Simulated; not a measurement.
## SnAs (Fm-3m): phonon-mediated transition temperature

What Tc do the phonons of SnAs (Fm-3m) give, and how does it depend on μ*? The cell shown first is a relaxed one, from steps not shown here.

Main program and level: unnamed code; DFT PBEsol, scalar-relativistic, plane waves, PseudoDojo norm-conserving pseudopotentials, in the first sound run; inputs show where later runs differ.

The experiments to compare with:

For SnAs (Bridgman-grown crystal No. 1), “Electronic Band Structure and Superconducting Properties of SnAs” (2019, arxiv:1910.07426) gives, by resistivity: superconducting transition temperature (resistive transition in zero field) 3.6 K.

### Step 1. The cell after earlier relaxation steps

Symmetry: Fm-3m, No. 225, cubic system. The conventional cell has a = 5.713 Å, b = 5.713 Å, c = 5.713 Å, α = 90.00°, β = 90.00°, γ = 90.00°. Sn has 6 As at 2.86 Å nearest. Nearest to As lie 6 Sn at 2.86 Å. Farther neighbours are not listed.

Structure file:

```cif
data_structure
_symmetry_space_group_name_H-M 'Fm-3m'
_symmetry_Int_Tables_number 225
_cell_length_a 5.7133
_cell_length_b 5.7133
_cell_length_c 5.7133
_cell_angle_alpha 90.000
_cell_angle_beta 90.000
_cell_angle_gamma 90.000
_cell_volume 186.49
loop_
_atom_site_label
_atom_site_type_symbol
_atom_site_symmetry_multiplicity
_atom_site_Wyckoff_symbol
_atom_site_fract_x
_atom_site_fract_y
_atom_site_fract_z
_atom_site_occupancy
Sn1 Sn 4 a 0.00000 0.00000 0.00000 1
As1 As 4 b 0.50000 0.00000 0.00000 1
```

### Step 2. Electron–phonon run: PseudoDojo files

The run that gives the couplings also evaluates McMillan's and Allen and Dynes's formulas and, where asked, the Eliashberg equations, over a range of μ*.

input.yaml

```yaml
crystal:
  lattice:
    - [0.0, 2.8566523363, 2.8566523363]
    - [2.8566523363, 0.0, 2.8566523363]
    - [2.8566523363, 2.8566523363, 0.0]
  atoms:
    - { symbol: Sn, position: [0.0, 0.0, 0.0] }
    - { symbol: As, position: [0.5, 0.5, 0.5] }
kpoints:
  mp_grid: { grid: [6, 6, 6] }
hamiltonian:
  xc: pbesol
  pseudopotentials: { kind: nc, accuracy: standard }
scf:
  occupations: { method: methfessel_paxton, width: 0.2 }
output:
  eigenvalues: true
phonons:
  method: dfpt
  qmesh: [2, 2, 2]
  temperatures: { t_max: 1000, t_step: 50 }
  qpath:
    path:
      - [[0.0, 0.0, 0.0], [0.5, 0.0, 0.5], [0.625, 0.25, 0.625]]
      - [[0.375, 0.375, 0.75], [0.0, 0.0, 0.0], [0.5, 0.5, 0.5], [0.5, 0.25, 0.75], [0.5, 0.0, 0.5]]
    npoints: 10
  electrical_resistivity:
    mesh: [12, 12, 12]
    temperatures: [20.0, 50.0, 80.0, 100.0, 150.0, 200.0, 273.0, 300.0, 400.0, 500.0, 600.0, 800.0]
  superconductivity: { mesh: [12, 12, 12], eliashberg_equations: false }
```

Started as:

```
dft run input.yaml --threads 4 --pin off --max-ram 10240MiB --backend cpu --events-out ev --progress --plain --runs-dir out
```

Numbers of over 12 decimals in the logs are rounded to 6 here.

Log:

```text
Engine: dft, aarch64-unknown-linux-gnu
Pseudopotentials: kind: nc
Pseudopotential: Sn, nc, valence charge 14, recommended cutoff 979.609905 eV (normal), Sn.nc.paw (PseudoDojo's, or run here from an input of PseudoDojo's; its table is named by hamiltonian.pseudopotentials.accuracy)
Pseudopotential: As, nc, valence charge 15, recommended cutoff 1142.878222 eV (normal), As.nc.paw (PseudoDojo's, or run here from an input of PseudoDojo's; its table is named by hamiltonian.pseudopotentials.accuracy)
Functional definition: PBEsol
  exchange = pbesol_x
  correlation = pbesol_c
Crystal: 2 atoms, lattice volume = 46.623 Å³
Basis set: ecut = 1142.878222 eV, 4111 PW (Γ), exchange–correlation on 90×90×90 points (8 copies of the dense FFT grid, shifted against one another)
Bands: 19, of which v1, the nominal top of the filled ones, is band 15 counted from 1 (14 counted from 0)
Symmetry: 48 space group operations
k-points: 16 of 216
Non-local potential: Sn, projectors of the file, l = 0: 2, l = 1: 2, l = 2: 2, l = 3: 2
Non-local potential: As, projectors of the file, l = 0: 2, l = 1: 2, l = 2: 2
Initial density: superposition of atomic densities (chi_scale 0.1, normalization cell, long waves kept (reshape's long-wave potential 0.00 eV rms))
Initial wavefunctions: pseudopotential atomic-orbital guess
Functional: x = pbesol(κ = 0.804, μ = 0.123457), c = pbesol(β = 0.046)
SCF iter   1: F=—  HF=-5023.181066 eV  |F-HF|=—  |Δ(HF+E_count)|=         —  Δρ=2.03e-2  dr2=1.30e-1  ethr=3.10e-3  ⟨swp⟩=5.3  Hψ=1388  notcnv=0
preconditioner: auto → none  [insulator: Δε(μ)=0.205 eV  Ē_g=18.283 eV  σ=0.200 eV  W_gap=0.75  n_scr=14 (ndim 8)  ℏωp=23.7 eV  f_vac=0.000  D(μ)=0.83/eV (n_scr^D=0)  ε∞_Penn≈2.7]
SCF iter   2: F=—  HF=-5023.152172 eV  |F-HF|=—  |Δ(HF+E_count)|=   2.89e-2  S|Δr|=    0.00e0  Δρ=8.66e-3  dr2=2.29e-2  ethr=4.47e-4  ⟨swp⟩=1.4  Hψ=531  notcnv=0
SCF iter   3: F=—  HF=-5023.149861 eV  |F-HF|=—  |Δ(HF+E_count)|=   2.31e-3  S|Δr|=    0.00e0  Δρ=1.41e-3  dr2=5.23e-4  ethr=7.91e-5  ⟨swp⟩=2.0  Hψ=443  notcnv=0
SCF iter   4: F=—  HF=-5023.149856 eV  |F-HF|=—  |Δ(HF+E_count)|=   4.94e-6  S|Δr|=    0.00e0  Δρ=4.54e-4  dr2=1.93e-4  ethr=1.80e-6  ⟨swp⟩=2.1  Hψ=532  notcnv=0
SCF iter   5: F=—  HF=-5023.149783 eV  |F-HF|=—  |Δ(HF+E_count)|=   7.27e-5  S|Δr|=    0.00e0  Δρ=6.04e-5  dr2=6.00e-7  ethr=6.66e-7  ⟨swp⟩=2.2  Hψ=385  notcnv=0
SCF iter   6: F=—  HF=-5023.149698 eV  |F-HF|=—  |Δ(HF+E_count)|=   8.45e-5  S|Δr|=    0.00e0  Δρ=2.15e-5  dr2=4.83e-8  ethr=2.07e-9  ⟨swp⟩=2.0  Hψ=524  notcnv=0
SCF iter   7: F=—  HF=-5023.149698 eV  |F-HF|=—  |Δ(HF+E_count)|=   1.02e-8  S|Δr|=    0.00e0  Δρ=5.46e-6  dr2=4.63e-9  ethr=1.66e-10  ⟨swp⟩=2.0  Hψ=532  notcnv=0
SCF iter   8: F=—  HF=-5023.149698 eV  |F-HF|=—  |Δ(HF+E_count)|=   2.33e-9  S|Δr|=    0.00e0  Δρ=1.30e-6  dr2=2.57e-10  ethr=1.60e-11  ⟨swp⟩=2.0  Hψ=422  notcnv=0
SCF iter   9: F=-5023.149698 eV  HF=-5023.149698 eV  |F-HF|=3.64e-12  |Δ(HF+E_count)|=  1.56e-10  S|Δr|=    0.00e0  Δρ=1.51e-7  dr2=5.89e-12  ethr=1.00e-12  ⟨swp⟩=6.4  Hψ=1558  notcnv=0
SCF 1 converged in 9 iterations: F = -5023.149698 eV  dr2 = 5.89e-12
phonons: the bands overlap, so this run is a metal and interpolates without the dipole-dipole term. If the crystal is really an insulator or semiconductor, its LO-TO splitting is missing
NSCF: frozen V_eff on 16 k-points
NSCF: frozen V_eff on 30 k-points
DFPT response loops at q = (0, 0, 0) (fractional): preconditioner auto → Kerker (q_TF=auto, 2.521 Å⁻¹) (partly filled bands, converged f_vac=0.000); β = 1.00, the filter's whole step (`scf.mixing.beta` (0.50) is not read by the response loops under this deck's `scf.mixing.preconditioner`; to damp them name `kerker` or `kerker_dos`, under which they read `scf.mixing.beta`, and type it under 1.00, their step now; both keys bind the ground state too); Broyden in place of MSR1
NSCF: frozen V_eff on 136 k-points
DFPT response loops at q = (0, 0, -0.5) (fractional): mixed as the last ones told, above
NSCF: frozen V_eff on 92 k-points
DFPT response loops at q = (0, -0.5, -0.5) (fractional): mixed as the last ones told, above
SCF iter   1: F=—  HF=-5023.181066 eV  |F-HF|=—  |Δ(HF+E_count)|=         —  Δρ=2.03e-2  dr2=1.30e-1  ethr=3.10e-3  ⟨swp⟩=5.3  Hψ=1388  notcnv=0
SCF iter   2: F=—  HF=-5023.152172 eV  |F-HF|=—  |Δ(HF+E_count)|=   2.89e-2  S|Δr|=    0.00e0  Δρ=8.66e-3  dr2=2.29e-2  ethr=4.47e-4  ⟨swp⟩=1.4  Hψ=531  notcnv=0
SCF iter   3: F=—  HF=-5023.149861 eV  |F-HF|=—  |Δ(HF+E_count)|=   2.31e-3  S|Δr|=    0.00e0  Δρ=1.41e-3  dr2=5.23e-4  ethr=7.91e-5  ⟨swp⟩=2.0  Hψ=443  notcnv=0
SCF iter   4: F=—  HF=-5023.149856 eV  |F-HF|=—  |Δ(HF+E_count)|=   4.94e-6  S|Δr|=    0.00e0  Δρ=4.54e-4  dr2=1.93e-4  ethr=1.80e-6  ⟨swp⟩=2.1  Hψ=532  notcnv=0
SCF iter   5: F=—  HF=-5023.149783 eV  |F-HF|=—  |Δ(HF+E_count)|=   7.27e-5  S|Δr|=    0.00e0  Δρ=6.04e-5  dr2=6.00e-7  ethr=6.66e-7  ⟨swp⟩=2.2  Hψ=385  notcnv=0
SCF iter   6: F=—  HF=-5023.149698 eV  |F-HF|=—  |Δ(HF+E_count)|=   8.45e-5  S|Δr|=    0.00e0  Δρ=2.15e-5  dr2=4.83e-8  ethr=2.07e-9  ⟨swp⟩=2.0  Hψ=524  notcnv=0
SCF iter   7: F=—  HF=-5023.149698 eV  |F-HF|=—  |Δ(HF+E_count)|=   1.02e-8  S|Δr|=    0.00e0  Δρ=5.46e-6  dr2=4.63e-9  ethr=1.66e-10  ⟨swp⟩=2.0  Hψ=532  notcnv=0
SCF iter   8: F=—  HF=-5023.149698 eV  |F-HF|=—  |Δ(HF+E_count)|=   2.33e-9  S|Δr|=    0.00e0  Δρ=1.30e-6  dr2=2.57e-10  ethr=1.60e-11  ⟨swp⟩=2.0  Hψ=422  notcnv=0
SCF iter   9: F=-5023.149698 eV  HF=-5023.149698 eV  |F-HF|=4.55e-12  |Δ(HF+E_count)|=  1.56e-10  S|Δr|=    0.00e0  Δρ=1.51e-7  dr2=5.88e-12  ethr=1.00e-12  ⟨swp⟩=1.9  Hψ=834  notcnv=0
SCF 2 converged in 9 iterations: F = -5023.149698 eV  dr2 = 5.88e-12
NSCF: frozen V_eff on 16 k-points
NSCF: frozen V_eff on 29 k-points
[...]
SCF converged after 9 iterations
Stability not checked: this state was not tested for a lower state beside it, because cold or Methfessel-Paxton smearing, or corrected tetrahedra, fill the levels in a way that the test cannot read (fill_not_monotonic; see scf.lower_state_search)
Free energy (F): -5023.149698 eV
Harris-Foulkes:  -5023.149698 eV  (|F-HF|=3.64e-12)
Internal energy: -5023.152184 eV  (E = F + TS)
E sigma→0 (E₀):  -5023.150320 eV
Entropy (-TS):   0.002486 eV (1.243 meV/atom)
Fermi energy:    11.018585 eV
--- Per-component energies (eV) ---
  E_band       = -290.860127
  E_kinetic    = 3350.415368
  E_local      = -2908.880692  (includes V_loc(G=0)·N_el)
  E_nonlocal   = -2485.271694
  E_hartree    = 1264.626264
  E_xc         = -1234.826296
  E_vxc        = -776.375772  (∫ρ·V_xc dr)
  E_ewald      = -3009.215133
  E_smearing   = 0.002486  (= −TS)
[...]
300.00      8.4143e0              no      8.4143e0      8.4143e0      8.4143e0        8.5012e0          7.7543e0
    400.00      1.1377e1              no      1.1377e1      1.1377e1      1.1377e1        1.1494e1          1.0480e1
    500.00      1.4324e1              no      1.4324e1      1.4324e1      1.4324e1        1.4477e1          1.3195e1
    600.00      1.7274e1              no      1.7274e1      1.7274e1      1.7274e1        1.7469e1          1.5914e1
    800.00      2.3239e1              no      2.3239e1      2.3239e1      2.3239e1        2.3535e1          2.1420e1
  mean free path at 20 K (of a tensor a third of its trace): 7634 nm by what each carries, 6393 by the Fermi surface alone
  Hall coefficient in a weak field at 20 K (a third of the trace): -1.919e-10 m³/C (as a tensor it moves by 16.1 % between the two finest meshes); by each state's relaxation time: -1.835e-10 m³/C; by a constant relaxation time: -1.836e-10 m³/C
  mean free path at 50 K (of a tensor a third of its trace): 249 nm by what each carries, 209 by the Fermi surface alone
  Hall coefficient in a weak field at 50 K (a third of the trace): -2.018e-10 m³/C (as a tensor it moves by 15.0 % between the two finest meshes); by each state's relaxation time: -1.907e-10 m³/C; by a constant relaxation time: -1.830e-10 m³/C
  mean free path at 80 K (of a tensor a third of its trace): 74.4 nm by what each carries, 67.0 by the Fermi surface alone
  Hall coefficient in a weak field at 80 K (a third of the trace): -1.933e-10 m³/C (as a tensor it moves by 13.6 % between the two finest meshes); by each state's relaxation time: -1.877e-10 m³/C; by a constant relaxation time: -1.826e-10 m³/C
  mean free path at 100 K (of a tensor a third of its trace): 48.6 nm by what each carries, 45.1 by the Fermi surface alone
  Hall coefficient in a weak field at 100 K (a third of the trace): -1.881e-10 m³/C (as a tensor it moves by 12.9 % between the two finest meshes); by each state's relaxation time: -1.853e-10 m³/C; by a constant relaxation time: -1.824e-10 m³/C
  mean free path at 150 K (of a tensor a third of its trace): 26.6 nm by what each carries, 25.4 by the Fermi surface alone
  Hall coefficient in a weak field at 150 K (a third of the trace): -1.833e-10 m³/C (as a tensor it moves by 12.1 % between the two finest meshes); by each state's relaxation time: -1.828e-10 m³/C; by a constant relaxation time: -1.821e-10 m³/C
  mean free path at 200 K (of a tensor a third of its trace): 18.8 nm by what each carries, 18.0 by the Fermi surface alone
  Hall coefficient in a weak field at 200 K (a third of the trace): -1.822e-10 m³/C (as a tensor it moves by 11.9 % between the two finest meshes); by each state's relaxation time: -1.822e-10 m³/C; by a constant relaxation time: -1.820e-10 m³/C
  mean free path at 273 K (of a tensor a third of its trace): 13.3 nm by what each carries, 12.8 by the Fermi surface alone
  Hall coefficient in a weak field at 273 K (a third of the trace): -1.819e-10 m³/C (as a tensor it moves by 11.9 % between the two finest meshes); by each state's relaxation time: -1.820e-10 m³/C; by a constant relaxation time: -1.820e-10 m³/C
  mean free path at 300 K (of a tensor a third of its trace): 12.0 nm by what each carries, 11.6 by the Fermi surface alone
  Hall coefficient in a weak field at 300 K (a third of the trace): -1.819e-10 m³/C (as a tensor it moves by 11.9 % between the two finest meshes); by each state's relaxation time: -1.821e-10 m³/C; by a constant relaxation time: -1.820e-10 m³/C
  mean free path at 400 K (of a tensor a third of its trace): 8.89 nm by what each carries, 8.55 by the Fermi surface alone
  Hall coefficient in a weak field at 400 K (a third of the trace): -1.819e-10 m³/C (as a tensor it moves by 11.9 % between the two finest meshes); by each state's relaxation time: -1.822e-10 m³/C; by a constant relaxation time: -1.820e-10 m³/C
  mean free path at 500 K (of a tensor a third of its trace): 7.06 nm by what each carries, 6.79 by the Fermi surface alone
  Hall coefficient in a weak field at 500 K (a third of the trace): -1.821e-10 m³/C (as a tensor it moves by 11.8 % between the two finest meshes); by each state's relaxation time: -1.824e-10 m³/C; by a constant relaxation time: -1.821e-10 m³/C
  mean free path at 600 K (of a tensor a third of its trace): 5.87 nm by what each carries, 5.63 by the Fermi surface alone
  Hall coefficient in a weak field at 600 K (a third of the trace): -1.822e-10 m³/C (as a tensor it moves by 11.6 % between the two finest meshes); by each state's relaxation time: -1.825e-10 m³/C; by a constant relaxation time: -1.822e-10 m³/C
  mean free path at 800 K (of a tensor a third of its trace): 4.37 nm by what each carries, 4.19 by the Fermi surface alone
  Hall coefficient in a weak field at 800 K (a third of the trace): -1.823e-10 m³/C (as a tensor it moves by 11.2 % between the two finest meshes); by each state's relaxation time: -1.827e-10 m³/C; by a constant relaxation time: -1.824e-10 m³/C
  the resistivity times a path that all electrons share, by the Fermi surface of the deck's mesh alone (a third of the trace): 9.726e-16 Ω·m²
  not converged in the mesh (λ; λ_tr; the resistivity at 20 K by 24.67 %; the resistivity at 50 K by 43.19 %; the resistivity at 80 K by 43.61 %; the resistivity at 100 K by 43.83 %; the resistivity at 150 K by 44.30 %; the resistivity at 200 K by 44.78 %; the resistivity at 273 K by 45.58 %; the resistivity at 300 K by 45.91 %; the resistivity at 400 K by 47.29 %; the resistivity at 500 K by 48.78 %; the resistivity [...]
  vibrations of 8 cells: unjudged by the run; compare a larger repeat
  the changes of the potential over all sites missed a rigid shift's by 0.00 % (the site terms' by 0.00 %)
  at the force constants' own smearing the fine mesh and the k-points of their solves give squared frequencies that differ by 42.3 % of the larger at the most, at (0, -0.5, -0.5)
--- Superconductivity: potentials and phonons of a 2×2×2 supercell ---
  pairing by harmonic phonons, in the closed forms alone; spin fluctuations are left out, and so is spin–orbit coupling
           mesh         λ    ħω_log (meV)  μ* declared at (meV)
       12×12×12    0.4757          13.969               15.047
          6×6×6    0.5510          14.047               15.042
          3×3×3    0.6622          13.693               15.077
  λ by the species' shares of the modes' patterns: Sn 0.1978, As 0.2779
  transition temperature on the deck's mesh (K), isotropic and anisotropic, restricted to the Fermi surface (FSR) and over the full bandwidth (FBW), and the last with the density of states resolved in a narrower window:
        μ*   McMillan   Allen–Dynes      iso. FSR      iso. FBW    aniso. FSR    aniso. FBW  narrow window
      0.08      2.185         2.230             -             -             -             -              -
      0.10      1.605         1.636             -             -             -             -              -
      0.12      1.122         1.141             -             -             -             -              -
      0.13      0.917         0.932             -             -             -             -              -
      0.14      0.736         0.748             -             -             -             -              -
      0.16      0.445         0.452             -             -             -             -              -
      0.20      0.114         0.115             -             -             -             -              -
  not judged without the Eliashberg equations: between neighbouring meshes, the two finest first, λ moves by 15.82 % and 20.18 %
  vibrations of 8 cells: unjudged by the run; compare a larger repeat
  the changes of the potential over all sites missed a rigid shift's by 0.00 % (the site terms' by 0.00 %)
  at the force constants' own smearing the fine mesh and the k-points of their solves give squared frequencies that differ by 42.3 % of the larger at the most, at (0, -0.5, -0.5)
```

The job ended after 94 s (4 threads of Arm Neoverse V2, shared host; peak memory 1.9 GiB; 6 min of CPU time).

In the SCF lines HF is the Harris–Foulkes energy and dr2 the Hartree energy of the density residual, in eV; the loop may stop once dr2 is under the threshold and the program's other checks hold. Hψ counts applications of the Hamiltonian.

Numbers from this step:

- volume per atom: 23.31 Å³
- metallic on mesh: yes
- gap on the k-mesh: 0 eV
- zero point energy: 0.03835 eV/cell
- share of imaginary modes in the plain interpolation between solved wavevectors: 0
- highest frequency, solved or plainly interpolated: 155.5 cm⁻¹
- Debye temperature (second moment): 197 K
- resistivity at 300 K: 8.414 μΩ cm
- coupling constant λ: 0.4757
- density of states at the Fermi level: 0.3326 states/eV a spin and cell
- log mean phonon energy ħω_log: 13.97 meV
- transport coupling constant λ_tr: 0.5222, 0.5222, 0.5222 (xx, yy, zz)
- Drude plasma energy: 8.495, 8.495, 8.495 eV (xx, yy, zz)
- resistivity times mean free path: 9.726, 9.726, 9.726 × 10⁻¹⁶ Ω m² (xx, yy, zz)
- second-moment phonon energy ħω₂: 15.05 meV
- coupling λ by branch: 0.0376, 0.0536, 0.0599, 0.124, 0.0989, 0.102 (branches by rank of frequency)

Transition temperatures:

```csv
μ*,McMillan Tc (K),Allen–Dynes Tc (K)
0.08,2.19,2.23
0.1,1.61,1.64
0.12,1.12,1.14
0.13,0.917,0.932
0.14,0.736,0.748
0.16,0.445,0.452
0.2,0.114,0.115
```

(Continued in part 2 of 2.)

[Logs are printed without paths, hosts, clocks, repeated set-up lines and the standing remarks that a program may print on its own settings, such as how far it seeks lower states.]

[Hosts, paths, dates, database ids (printed as entryN), source tags and the programs' standing remarks are cut or masked in the printed files.]
